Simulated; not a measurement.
# V_O in SnO2 (P4_2/mnm), charge −1

One charge state (−1) of a vacancy in SnO2 (P4_2/mnm), run in a cell of 72 host atoms with 1 O taken out.

Program: an electronic-structure code. Level of theory: plane-wave PAW DFT, r2SCAN; relaxation and single points of a defect supercell at fixed charge in a uniform background. Results are calculated unless marked as measured.

## (1) The structure

The cell holds 71 atoms: 24 Sn and 47 O. Its edges and angles: a = 9.373 Å, b = 9.373 Å, c = 9.458 Å, α = 90.0°, β = 90.0°, γ = 90.0°. It derives from SnO2 (space group P4_2/mnm). Nearest the centre at fractional (0.403, 0.597, 0.500): Sn25 at 2.03 Å, Sn61 at 2.03 Å, Sn67 at 2.03 Å, O44 at 2.57 Å, O70 at 2.87 Å, O64 at 2.87 Å, O18 at 2.87 Å, O12 at 2.87 Å. The cell carries charge −1.

Screening for the image-charge correction: ε∞ = (4.60, 4.60, 4.91), ε0 = (13.48, 13.48, 10.42), from a response run on this crystal (DFPT, PBEsol) at that run's own cell.

The relaxed host is scaled by −1.5 % along all axes; the dielectric constants are those of the unstrained host.

The cell's shortest repeat is 9.4 Å.

The total moment is held at 1 μB.

## (2) Relaxation, r2SCAN

Each atom starts 0.05 Å or so off its site in a random direction: a symmetric start keeps its symmetry, and would miss off-centre moves and Jahn–Teller distortions. Forces are taken at one point at (¼, ¼, ¼). The cell holds 1 electron more than the neutral one, with a uniform background that keeps it neutral on the whole. The electron count is odd, so at least one spin is unpaired; this run locks the moment at 1 μB.

Contents of qm1_M1.relax/input.yaml:

```yaml
crystal:
  lattice:
    - [9.37277053, 0.0, 0.0]
    - [0.0, 9.37277053, 0.0]
    - [0.0, 0.0, 9.45801373]
  atoms:
    - { symbol: Sn, position: [0.25, 0.25, 0.16666667] }
    - { symbol: Sn, position: [0.0, 0.0, 0.0] }
    - { symbol: O, position: [0.09702862, 0.40297138, 0.16666667] }
    - { symbol: O, position: [0.40297138, 0.09702862, 0.16666667] }
    - { symbol: O, position: [0.15297138, 0.15297138, 0.0] }
    - { symbol: O, position: [0.34702862, 0.34702862, 0.0] }
    - { symbol: Sn, position: [0.25, 0.25, 0.5] }
    - { symbol: Sn, position: [0.0, 0.0, 0.33333333] }
    - { symbol: O, position: [0.09702862, 0.40297138, 0.5] }
    - { symbol: O, position: [0.40297138, 0.09702862, 0.5] }
    - { symbol: O, position: [0.15297138, 0.15297138, 0.33333333] }
    - { symbol: O, position: [0.34702862, 0.34702862, 0.33333333] }
    - { symbol: Sn, position: [0.25, 0.25, 0.83333333] }
    - { symbol: Sn, position: [0.0, 0.0, 0.66666667] }
    - { symbol: O, position: [0.09702862, 0.40297138, 0.83333333] }
    - { symbol: O, position: [0.40297138, 0.09702862, 0.83333333] }
    - { symbol: O, position: [0.15297138, 0.15297138, 0.66666667] }
    - { symbol: O, position: [0.34702862, 0.34702862, 0.66666667] }
    - { symbol: Sn, position: [0.25, 0.75, 0.16666667] }
    - { symbol: Sn, position: [0.0, 0.5, 0.0] }
    - { symbol: O, position: [0.09702862, 0.90297138, 0.16666667] }
    - { symbol: O, position: [0.40297138, 0.59702862, 0.16666667] }
    - { symbol: O, position: [0.15297138, 0.65297138, 0.0] }
    - { symbol: O, position: [0.34702862, 0.84702862, 0.0] }
    - { symbol: Sn, position: [0.25, 0.75, 0.5] }
    - { symbol: Sn, position: [0.0, 0.5, 0.33333333] }
    - { symbol: O, position: [0.09702862, 0.90297138, 0.5] }
    - { symbol: O, position: [0.15297138, 0.65297138, 0.33333333] }
    - { symbol: O, position: [0.34702862, 0.84702862, 0.33333333] }
    - { symbol: Sn, position: [0.25, 0.75, 0.83333333] }
    - { symbol: Sn, position: [0.0, 0.5, 0.66666667] }
    - { symbol: O, position: [0.09702862, 0.90297138, 0.83333333] }
    - { symbol: O, position: [0.40297138, 0.59702862, 0.83333333] }
    - { symbol: O, position: [0.15297138, 0.65297138, 0.66666667] }
    - { symbol: O, position: [0.34702862, 0.84702862, 0.66666667] }
    - { symbol: Sn, position: [0.75, 0.25, 0.16666667] }
    - { symbol: Sn, position: [0.5, 0.0, 0.0] }
    - { symbol: O, position: [0.59702862, 0.40297138, 0.16666667] }
    - { symbol: O, position: [0.90297138, 0.09702862, 0.16666667] }
    - { symbol: O, position: [0.65297138, 0.15297138, 0.0] }
    - { symbol: O, position: [0.84702862, 0.34702862, 0.0] }
    - { symbol: Sn, position: [0.75, 0.25, 0.5] }
    - { symbol: Sn, position: [0.5, 0.0, 0.33333333] }
    - { symbol: O, position: [0.59702862, 0.40297138, 0.5] }
    - { symbol: O, position: [0.90297138, 0.09702862, 0.5] }
    - { symbol: O, position: [0.65297138, 0.15297138, 0.33333333] }
    - { symbol: O, position: [0.84702862, 0.34702862, 0.33333333] }
    - { symbol: Sn, position: [0.75, 0.25, 0.83333333] }
    - { symbol: Sn, position: [0.5, 0.0, 0.66666667] }
    - { symbol: O, position: [0.59702862, 0.40297138, 0.83333333] }
    - { symbol: O, position: [0.90297138, 0.09702862, 0.83333333] }
    - { symbol: O, position: [0.65297138, 0.15297138, 0.66666667] }
    - { symbol: O, position: [0.84702862, 0.34702862, 0.66666667] }
    - { symbol: Sn, position: [0.75, 0.75, 0.16666667] }
    - { symbol: Sn, position: [0.5, 0.5, 0.0] }
    - { symbol: O, position: [0.59702862, 0.90297138, 0.16666667] }
    - { symbol: O, position: [0.90297138, 0.59702862, 0.16666667] }
    - { symbol: O, position: [0.65297138, 0.65297138, 0.0] }
    - { symbol: O, position: [0.84702862, 0.84702862, 0.0] }
    - { symbol: Sn, position: [0.75, 0.75, 0.5] }
    - { symbol: Sn, position: [0.5, 0.5, 0.33333333] }
    - { symbol: O, position: [0.59702862, 0.90297138, 0.5] }
    - { symbol: O, position: [0.90297138, 0.59702862, 0.5] }
    - { symbol: O, position: [0.65297138, 0.65297138, 0.33333333] }
    - { symbol: O, position: [0.84702862, 0.84702862, 0.33333333] }
    - { symbol: Sn, position: [0.75, 0.75, 0.83333333] }
    - { symbol: Sn, position: [0.5, 0.5, 0.66666667] }
    - { symbol: O, position: [0.59702862, 0.90297138, 0.83333333] }
    - { symbol: O, position: [0.90297138, 0.59702862, 0.83333333] }
    - { symbol: O, position: [0.65297138, 0.65297138, 0.66666667] }
    - { symbol: O, position: [0.84702862, 0.84702862, 0.66666667] }
  host:
    repeats: [2, 2, 3]
    atoms:
      - { symbol: Sn, position: [0.5, 0.5, 0.5] }
      - { symbol: Sn, position: [0.0, 0.0, 0.0] }
      - { symbol: O, position: [0.19405723, 0.80594277, 0.5] }
      - { symbol: O, position: [0.80594277, 0.19405723, 0.5] }
      - { symbol: O, position: [0.30594277, 0.30594277, 0.0] }
      - { symbol: O, position: [0.69405723, 0.69405723, 0.0] }
total_charge: -1
basis:
  ecutwfc: 500
  xc_grid: 2
hamiltonian:
  xc: r2scan
  pseudopotentials: { kind: paw, paw: { folder: soft_1 } }
kpoints:
  mp_grid: { grid: [1, 1, 1], shift: [0.25, 0.25, 0.25] }
magnetization:
  spin_polarized: true
  initial_magnetization: 1
  spin_locking: { lock_magnetization: hard }
scf:
  occupations: { method: fixed }
  max_iter: 60
output:
  forces: true
  charged_corrections:
    epsilon: [4.6, 4.6, 4.91]
    static_epsilon: [13.48, 13.48, 10.42]
    defect_position: [0.402971, 0.597029, 0.5]
relax:
  f_tol: 0.02
  max_steps: 80
  random_displacement: { amplitude: 0.05, seed: 7129 }
checkpoint:
  write: "../qm1_M1.relax.run"
  compress: false
  write_wavefunctions: true
  write_every: 100000
```

Started as:

```console
$ dft run input.yaml --threads 8 --pin off --max-ram 15073MiB --backend cpu --events-out ev --progress --plain --runs-dir out
```

Numbers of over 12 decimals in the logs are rounded to 6 here.

Log:

```text
[... repeated set-up lines and file paths are left out, and long positions are rounded to six places ...]
Warning: This run holds its total moment fixed (magnetization.spin_locking.lock_magnetization: hard) and mixes its density by anderson or broyden (scf.mixing.algorithm, typed or taken by auto). [...]
Engine: dft, aarch64-unknown-linux-gnu
Pseudopotentials: kind: paw
Pseudopotential: Sn, paw, valence charge 14, recommended cutoff 500 eV (meta_gga), soft_1/Sn.paw
Pseudopotential: O, paw, valence charge 6, recommended cutoff 500 eV (meta_gga), soft_1/O.paw
Functional definition: r2SCAN
  parameter k0 = 0.174
  parameter k1 = 0.065
  parameter a1 = 4.9479
  exchange = r2scan_x(k0 = k0, k1 = k1, a1 = a1)
  correlation = r2scan_c
Crystal: 71 atoms, lattice volume = 830.875 Å³
Basis set: ecut = 500 eV, 21079 PW (Γ), exchange–correlation on 144×144×144 points (8 copies of the dense FFT grid, shifted against one another)
Bands: 381, of which v1, the nominal top of the filled ones, is band 310 counted from 1 (309 counted from 0)
Symmetry: 1 space group operations
k-points: 1
Non-local potential: Sn, projectors of the file, l = 0: 2, l = 1: 2, l = 2: 2, l = 3: 1
Non-local potential: O, projectors of the file, l = 0: 2, l = 1: 2, l = 2: 1
PAW form: soft (Blöchl's): semilocal exchange-correlation on the pseudo side does not see the compensation charge
PAW frozen core: Sn, regenerated for the run's functional (the file was generated under x = pbe(κ = 0.804, μ = 0.219515), c = pbe(β = 0.066725))
PAW frozen core: O, regenerated for the run's functional (the file was generated under x = pbe(κ = 0.804, μ = 0.219515), c = pbe(β = 0.066725))
PAW one-centre angular grid: Sn, 590 points (default); XC on 160 Gauss nodes
PAW one-centre angular grid: O, 302 points (default); XC on 160 Gauss nodes
Initial density: superposition of atomic densities (chi_scale 0.1, normalization cell, long waves kept (reshape's long-wave potential 0.29 eV rms))
Starting moments: Σ|m| = 1 μB on 71 of 71 sites
Initial wavefunctions: pseudopotential atomic-orbital guess
Functional: x = r2scan, c = r2scan; τ floored in thin density (d = 2e-4 eV/Å³)
SCF iter   1: F=—  HF=-171646.172769 eV  |F-HF|=—  |Δ(HF+E_count)|=         —  Δρ=4.25e-2 (↑4.16e-2 ↓4.25e-2)  dr2=4.82e1  dr2_τ=1.70e0  dr2_m=8.04e-3  M=1.000 μB ∫|m|=1.012 μB  β_m=1.20  ethr=3.10e-3  ⟨swp⟩=4.0  Hψ=2464  notcnv=0  defer=138
preconditioner: auto → Resta (q_TF=auto, 2.598 Å⁻¹)  ε∞=3.2  [insulator: Δε(μ)=0.132 eV  Ē_g=21.487 eV  n_scr=250 (ndim 8)  ℏωp=32.1 eV  f_vac=0.000  ε∞_Penn≈3.2]
spin=Collinear: Resta preconditioning applied to the charge; magnetization (m = ρ↑ − ρ↓) channel mixes plain (no charge-response kernel on spin).
SCF iter   2: F=—  HF=-171643.026892 eV  |F-HF|=—  |Δ(HF+E_count)|=    3.15e0  Δρ=2.71e-2 (↑2.71e-2 ↓2.71e-2)  dr2=1.82e1  dr2_τ=1.25e-1  dr2_m=3.90e-4  M=1.000 μB ∫|m|=1.072 μB  β_m=1.20  ethr=3.10e-3  ⟨swp⟩=3.0  Hψ=1454  notcnv=0  defer=137  κ⁻¹=1.0e0(r=1)
SCF iter   3: F=—  HF=-171643.428263 eV  |F-HF|=—  |Δ(HF+E_count)|=   4.01e-1  Δρ=1.36e-2 (↑1.35e-2 ↓1.36e-2)  dr2=3.12e0  dr2_τ=4.38e-2  dr2_m=3.45e-4  M=1.000 μB ∫|m|=1.112 μB  β_m=1.20  ethr=2.94e-3  ⟨swp⟩=2.0  Hψ=866  notcnv=0  defer=138  κ⁻¹=8.5e-2(r=2)
SCF iter   4: F=—  HF=-171643.776644 eV  |F-HF|=—  |Δ(HF+E_count)|=   3.48e-1  Δρ=6.89e-3 (↑6.89e-3 ↓6.84e-3)  dr2=6.45e-1  dr2_τ=1.70e-2  dr2_m=9.01e-5  M=1.000 μB ∫|m|=1.102 μB  β_m=1.20  ethr=5.04e-4  ⟨swp⟩=3.0  Hψ=1253  notcnv=0  defer=139  κ⁻¹=1.3e-2(r=3)
SCF iter   5: F=—  HF=-171643.877644 eV  |F-HF|=—  |Δ(HF+E_count)|=   1.01e-1  Δρ=1.27e-3 (↑1.27e-3 ↓1.21e-3)  dr2=3.18e-2  dr2_τ=5.86e-4  dr2_m=5.92e-5  M=1.000 μB ∫|m|=1.084 μB  β_m=1.20  ethr=1.04e-4  ⟨swp⟩=3.0  Hψ=1117  notcnv=0  defer=139  κ⁻¹=2.9e-4(r=4)
SCF iter   6: F=—  HF=-171643.890601 eV  |F-HF|=—  |Δ(HF+E_count)|=   1.30e-2  Δρ=6.68e-4 (↑6.20e-4 ↓6.68e-4)  dr2=6.74e-3  dr2_τ=2.03e-4  dr2_m=8.88e-5  M=1.000 μB ∫|m|=1.085 μB  β_m=1.20  ethr=5.13e-6  ⟨swp⟩=2.5  Hψ=1162  notcnv=0  defer=139  κ⁻¹=1.1e-4(r=5)
SCF iter   7: F=—  HF=-171643.894966 eV  |F-HF|=—  |Δ(HF+E_count)|=   4.37e-3  Δρ=2.52e-4 (↑2.52e-4 ↓2.48e-4)  dr2=1.09e-3  dr2_τ=2.52e-5  dr2_m=4.59e-6  M=1.000 μB ∫|m|=1.084 μB  β_m=1.20  ethr=1.09e-6  ⟨swp⟩=2.0  Hψ=1157  notcnv=0  defer=139  κ⁻¹=2.0e-5(r=6)
SCF iter   8: F=—  HF=-171643.895176 eV  |F-HF|=—  |Δ(HF+E_count)|=   2.09e-4  Δρ=1.18e-4 (↑1.18e-4 ↓1.14e-4)  dr2=2.47e-4  dr2_τ=5.49e-6  dr2_m=3.01e-6  M=1.000 μB ∫|m|=1.084 μB  β_m=1.20  ethr=1.75e-7  ⟨swp⟩=2.0  Hψ=1041  notcnv=0  defer=139  κ⁻¹=7.0e-6(r=7)
SCF iter   9: F=—  HF=-171643.895194 eV  |F-HF|=—  |Δ(HF+E_count)|=   1.81e-5  Δρ=3.44e-5 (↑3.39e-5 ↓3.44e-5)  dr2=3.03e-5  dr2_τ=3.04e-7  dr2_m=3.11e-7  M=1.000 μB ∫|m|=1.084 μB  β_m=1.20  ethr=3.99e-8  ⟨swp⟩=2.0  Hψ=1249  notcnv=0  defer=139  κ⁻¹=1.3e-6(r=8)
SCF iter  10: F=-171643.895203 eV  HF=-171643.895204 eV  |F-HF|=1.52e-6  |Δ(HF+E_count)|=   1.03e-5  Δρ=1.62e-5 (↑1.62e-5 ↓1.57e-5)  dr2=3.67e-6  dr2_τ=1.19e-7  dr2_m=3.76e-8  M=1.000 μB ∫|m|=1.084 μB  ethr=1.62e-9  ⟨swp⟩=4.0  Hψ=2287  notcnv=0
SCF 1 converged in 10 iterations: F = -171643.895203 eV  dr2 = 3.67e-6
  greatest PAW one-centre occupation: 0.996 electrons in one spin orbital (limit 2), on the Sn atom at site 18 (counted from 0), in its partial waves of l = 2
relax step   1: F+E_penalty+E_count = -171643.89520263 eV  Δ(F+E_penalty+E_count) = +0.000e0 eV  max|allowed force component| = 2.888e0 eV/Å  Δτ_max = 0.0000 Å  (10 SCF iters, dr2 threshold 1.00e-5 eV, accepted)
[... the SCF cycles and remarks between the steps are left out from here to the last step ...]
relax step   2: F+E_penalty+E_count = -171645.79366350 eV  Δ(F+E_penalty+E_count) = -1.898e0 eV  max|allowed force component| = 7.212e-1 eV/Å  Δτ_max = 0.1061 Å  (7 SCF iters, dr2 threshold 1.00e-4 eV, accepted)
relax step   3: F+E_penalty+E_count = -171646.02820472 eV  Δ(F+E_penalty+E_count) = -2.345e-1 eV  max|allowed force component| = 1.032e-1 eV/Å  Δτ_max = 0.0581 Å  (7 SCF iters, dr2 threshold 3.25e-5 eV, accepted)
relax step   4: F+E_penalty+E_count = -171646.03099256 eV  Δ(F+E_penalty+E_count) = -2.788e-3 eV  max|allowed force component| = 6.178e-2 eV/Å  Δτ_max = 0.0134 Å  (8 SCF iters, dr2 threshold 6.65e-7 eV, accepted)
relax step   5: F+E_penalty+E_count = -171646.03197262 eV  Δ(F+E_penalty+E_count) = -9.801e-4 eV  max|allowed force component| = 3.581e-2 eV/Å  Δτ_max = 0.0054 Å  (7 SCF iters, accepted)
[...]
SCF iter   3: F=—  HF=-171646.031924 eV  |F-HF|=—  |Δ(HF+E_count)|=   2.99e-5  Δρ=9.45e-5 (↑9.38e-5 ↓9.45e-5)  dr2=1.56e-4  dr2_τ=1.82e-6  dr2_m=2.51e-8  M=1.000 μB ∫|m|=1.077 μB  β_m=1.20  ethr=8.46e-8  ⟨swp⟩=2.0  Hψ=1201  notcnv=0  defer=131  κ⁻¹=3.9e-2(r=2)
SCF iter   4: F=—  HF=-171646.031964 eV  |F-HF|=—  |Δ(HF+E_count)|=   3.95e-5  Δρ=3.03e-5 (↑3.00e-5 ↓3.03e-5)  dr2=2.04e-5  dr2_τ=2.52e-7  dr2_m=2.18e-8  M=1.000 μB ∫|m|=1.077 μB  β_m=1.20  ethr=2.51e-8  ⟨swp⟩=2.0  Hψ=1245  notcnv=0  defer=130  κ⁻¹=1.4e-3(r=3)
SCF iter   5: F=—  HF=-171646.033036 eV  |F-HF|=—  |Δ(HF+E_count)|=   1.07e-3  Δρ=1.75e-5 (↑1.75e-5 ↓1.74e-5)  dr2=7.89e-6  dr2_τ=7.91e-8  dr2_m=1.25e-8  M=1.000 μB ∫|m|=1.077 μB  β_m=1.20  ethr=3.29e-9  ⟨swp⟩=2.0  Hψ=1201  notcnv=0  defer=130  κ⁻¹=5.3e-4(r=4)
SCF iter   6: F=—  HF=-171646.033040 eV  |F-HF|=—  |Δ(HF+E_count)|=   4.09e-6  Δρ=4.07e-6 (↑4.07e-6 ↓3.75e-6)  dr2=4.22e-7  dr2_τ=3.99e-9  dr2_m=1.79e-8  M=1.000 μB ∫|m|=1.077 μB  β_m=1.20  ethr=1.27e-9  ⟨swp⟩=2.0  Hψ=1239  notcnv=0  defer=130  κ⁻¹=1.2e-4(r=5)
SCF iter   7: F=—  HF=-171646.033040 eV  |F-HF|=—  |Δ(HF+E_count)|=   3.88e-8  Δρ=2.30e-6 (↑2.30e-6 ↓2.24e-6)  dr2=1.07e-7  dr2_τ=1.65e-9  dr2_m=1.23e-9  M=1.000 μB ∫|m|=1.077 μB  β_m=1.20  ethr=1.62e-11  ⟨swp⟩=4.0  Hψ=2293  notcnv=0  κ⁻¹=3.4e-5(r=6)
SCF iter   8: F=-171646.033040 eV  HF=-171646.033040 eV  |F-HF|=9.45e-8  |Δ(HF+E_count)|=   1.96e-7  Δρ=1.33e-6 (↑1.31e-6 ↓1.33e-6)  dr2=2.73e-8  dr2_τ=5.71e-10  dr2_m=1.82e-10  M=1.000 μB ∫|m|=1.077 μB  ethr=1.62e-11  ⟨swp⟩=4.0  Hψ=1999  notcnv=0
SCF 7 converged in 8 iterations: F = -171646.033040 eV  dr2 = 2.73e-8
relax step   7: F+E_penalty+E_count = -171646.03304010 eV  Δ(F+E_penalty+E_count) = -4.738e-4 eV  max|allowed force component| = 1.996e-2 eV/Å  Δτ_max = 0.0092 Å  (8 SCF iters, accepted)
NSCF: frozen V_eff on 1 k-points
the band table was solved once a step of the walk had ended and its energy, with any forces and stress, was formed, with the checks that follow a solve (3308 applications of the Hamiltonian). They found nothing against the state; [...]
iter 1 solved again at ethr=4.41e-12 eV; its pass at ethr=3.10e-3 eV (dr2=2.73e-8 eV) is discarded
SCF iter   1: F=—  HF=-171646.033040 eV  |F-HF|=—  |Δ(HF+E_count)|=         —  Δρ=1.33e-6 (↑1.31e-6 ↓1.33e-6)  dr2=2.73e-8  dr2_τ=5.70e-10  dr2_m=1.83e-10  M=1.000 μB ∫|m|=1.077 μB  β_m=1.20  ethr=4.41e-12  ⟨swp⟩=1.0  Hψ=2120  notcnv=0
SCF iter   2: F=-171646.033040 eV  HF=-171646.033040 eV  |F-HF|=5.30e-8  |Δ(HF+E_count)|=   5.01e-8  Δρ=1.00e-6 (↑9.91e-7 ↓1.00e-6)  dr2=1.69e-8  dr2_τ=3.10e-10  dr2_m=1.13e-11  M=1.000 μB ∫|m|=1.077 μB  ethr=4.40e-12  ⟨swp⟩=3.0  Hψ=1896  notcnv=0
SCF 8 converged in 2 iterations: F = -171646.033040 eV  dr2 = 1.69e-8
NSCF: frozen V_eff on 1 k-points
the band table was solved once a step of the walk had ended and its energy, with any forces and stress, was formed, with the checks that follow a solve (2417 applications of the Hamiltonian). They found nothing against the state; [...]
SCF converged after 2 iterations
Stability not checked: this state was not tested for a lower state beside it, because the mixer in use, unlike msr1, does not test its closes by its own steps (another_mixer; see scf.mixing.algorithm and scf.lower_state_search)
Magnetization: 1.0000 μB (310.0000 up, 309.0000 down)
Absolute magnetization: 1.0634 μB (∫|ρ↑−ρ↓|, with the PAW one-centre terms)
Spin contamination: 0.0004 ħ² per cell (⟨S²⟩ above its minimum at these occupations)
Per-site moments (μB) at R_I (Å): [(0.00993454, 0.833347), (0.00710977, 0.833132), (0.00539099, 0.833347), [... 68 left out ...]
Free energy (F): -171646.033040 eV
Harris-Foulkes:  -171646.033040 eV  (|F-HF|=5.30e-8)
Internal energy: -171646.033040 eV  (E = F + TS)
E sigma→0 (E₀):  -171646.033040 eV
Fermi energy:    13.022240 (↑ 13.022240, ↓ 10.507969) eV
--- Per-component energies (eV) ---
  E_band       = -1547.400112
  E_kinetic    = 12174.729890
  E_local      = -37160.541416  (includes V_loc(G=0)·N_el)
  E_nonlocal   = 5942.199324
  E_hartree    = 17118.361019
  E_xc         = -6116.076873
  E_vxc        = -6852.678893  (∫ρ·V_xc dr)
  E_paw        = -113368.265303  (= ΣΔE_a)
  E_vpaw       = -10315.740770  (= ΣTr[D̂ρ^β])
  E_aug_tail   = 0.015047  (compensation charges beyond the density's cutoff)
  E_vtau       = 427.894129  (kinetic-family band-sum trace: ∫τ·v_τ [+ j·A + Jᵃ·Aᵃ] dr)
  E_ewald      = -50252.601204
  E_core_change = 16.146476  (= ΣΔE_core)
  E_smearing   = -0.000000  (= −TS)
  E_closure    = 0.000000  (closes the sum)
  E_deformation_potential = -18.358647  (in the stress; not in F)
  Σ components = -171646.033040   (vs F -171646.033040, Δ=0.00e0)
--- Forces (eV/Å), atoms counted from 1 ---
  atom   1  Sn     0.00108988    -0.00075278    -0.00017178
  atom   2  Sn    -0.00697367     0.00399644     0.00217787
  [... 15 atoms left out ...]
  atom  18  O      0.00038098     0.00642957    -0.00091242
  [... 6 atoms left out ...]
  atom  25  Sn     0.01248518    -0.00548315    -0.00047923
  [... 2 atoms left out ...]
  atom  28  O     -0.00085941     0.00006205     0.00444241
  [... 5 atoms left out ...]
  atom  34  O     -0.00282175     0.00510398    -0.00393916
  atom  35  O     -0.00367644    -0.00305561    -0.00430235
  [... 8 atoms left out ...]
  atom  44  O     -0.00771448     0.00632232     0.00418784
  [... 16 atoms left out ...]
  atom  61  Sn    -0.00448720     0.00424931    -0.01363299
  [... 2 atoms left out ...]
  atom  64  O      0.00318636     0.00257027    -0.00071443
  [... 2 atoms left out ...]
  atom  67  Sn     0.00808703    -0.01082186     0.01978659
  [... 2 atoms left out ...]
  atom  70  O      0.00324247     0.00456144     0.00019653
  [... 1 atom left out ...]
  max |Σ_I F_I| component: 1.58e-3 eV/Å
--- Charged-cell corrections in eV (Makov–Payne, q = -1.000 e, ε = [13.480, 13.480, 10.420]) ---
  F (periodic)     = -171646.033040  (uncorrected; the corrections below are reported, never added to it)
  E_corr1          = +0.174497  (monopole, q²α_M/2ε̄L, of the cell on which ε is isotropic)
  F Makov-Payne    = -171645.858543  (F + E_corr1; no measured alignment; for a localised charge, not one spread in a band: unchecked)
  no potential alignment in this run, which stands beside a crystal: run the host's input off dft write-host-input, and read the two finished runs by dft place-levels (neither reads a slab, a wire or a sheet, whose cell leaves a vacuum)
--- Band table (eV) ---
  k-point 0 ↑: bands = ["-12.1856", "-12.1774", "-12.0778", "-12.0749", [... 373 left out ...] "21.7633", "21.9455", "21.9863", "22.0062"]
  k-point 0 ↓: bands = ["-12.1746", "-12.1676", "-12.0666", "-12.0642", [... 373 left out ...] "21.7999", "21.9833", "22.0251", "22.0446"]
--- Relaxed structure (7 steps of the walk, 7 accepted, 0 SCFs on fresh bases) ---
  F+E_penalty+E_count = -171646.03304010 eV   max|allowed force component| = 1.996e-2 eV/Å
  atoms:
    - { symbol: Sn, position: [0.249502, 0.250318, 0.166514] }
    - { symbol: Sn, position: [-0.002171, 0.002350, -0.000110] }
    [... 15 atoms left out ...]
    - { symbol: O, position: [0.345005, 0.349444, 0.664911] }
    [... 6 atoms left out ...]
    - { symbol: Sn, position: [0.265828, 0.734185, 0.500060] }
    [... 2 atoms left out ...]
    - { symbol: O, position: [0.155751, 0.648727, 0.332686] }
    [... 5 atoms left out ...]
    - { symbol: O, position: [0.155351, 0.648903, 0.667057] }
    - { symbol: O, position: [0.351340, 0.844550, 0.667256] }
    [... 8 atoms left out ...]
    - { symbol: O, position: [0.596139, 0.404171, 0.499837] }
    [... 16 atoms left out ...]
    - { symbol: Sn, position: [0.492817, 0.507254, 0.338076] }
    [... 2 atoms left out ...]
    - { symbol: O, position: [0.650392, 0.655383, 0.334988] }
    [... 2 atoms left out ...]
    - { symbol: Sn, position: [0.491993, 0.508313, 0.660907] }
    [... 2 atoms left out ...]
    - { symbol: O, position: [0.649840, 0.656263, 0.665049] }
    [... 1 atom left out ...]
```

It took 3.5 min on 8 threads of Arm Neoverse V2, shared host; peak memory 4.7 GiB.

(Part 1 of 2 ends here.)

[Logs are printed without paths, hosts, clocks, repeated set-up lines and the standing remarks that a program may print on its own settings, such as how far it seeks lower states.]

[Hosts, paths, dates, database ids (printed as entryN), source tags and the programs' standing remarks are cut or masked in the printed files.]

[A defect's name tells the site on which it was built; relaxed atoms can leave that site.]

[For some hosts the program warned that the k-mesh of the response run may be too coarse for force constants and the static dielectric constant; such warnings are not shown here.]
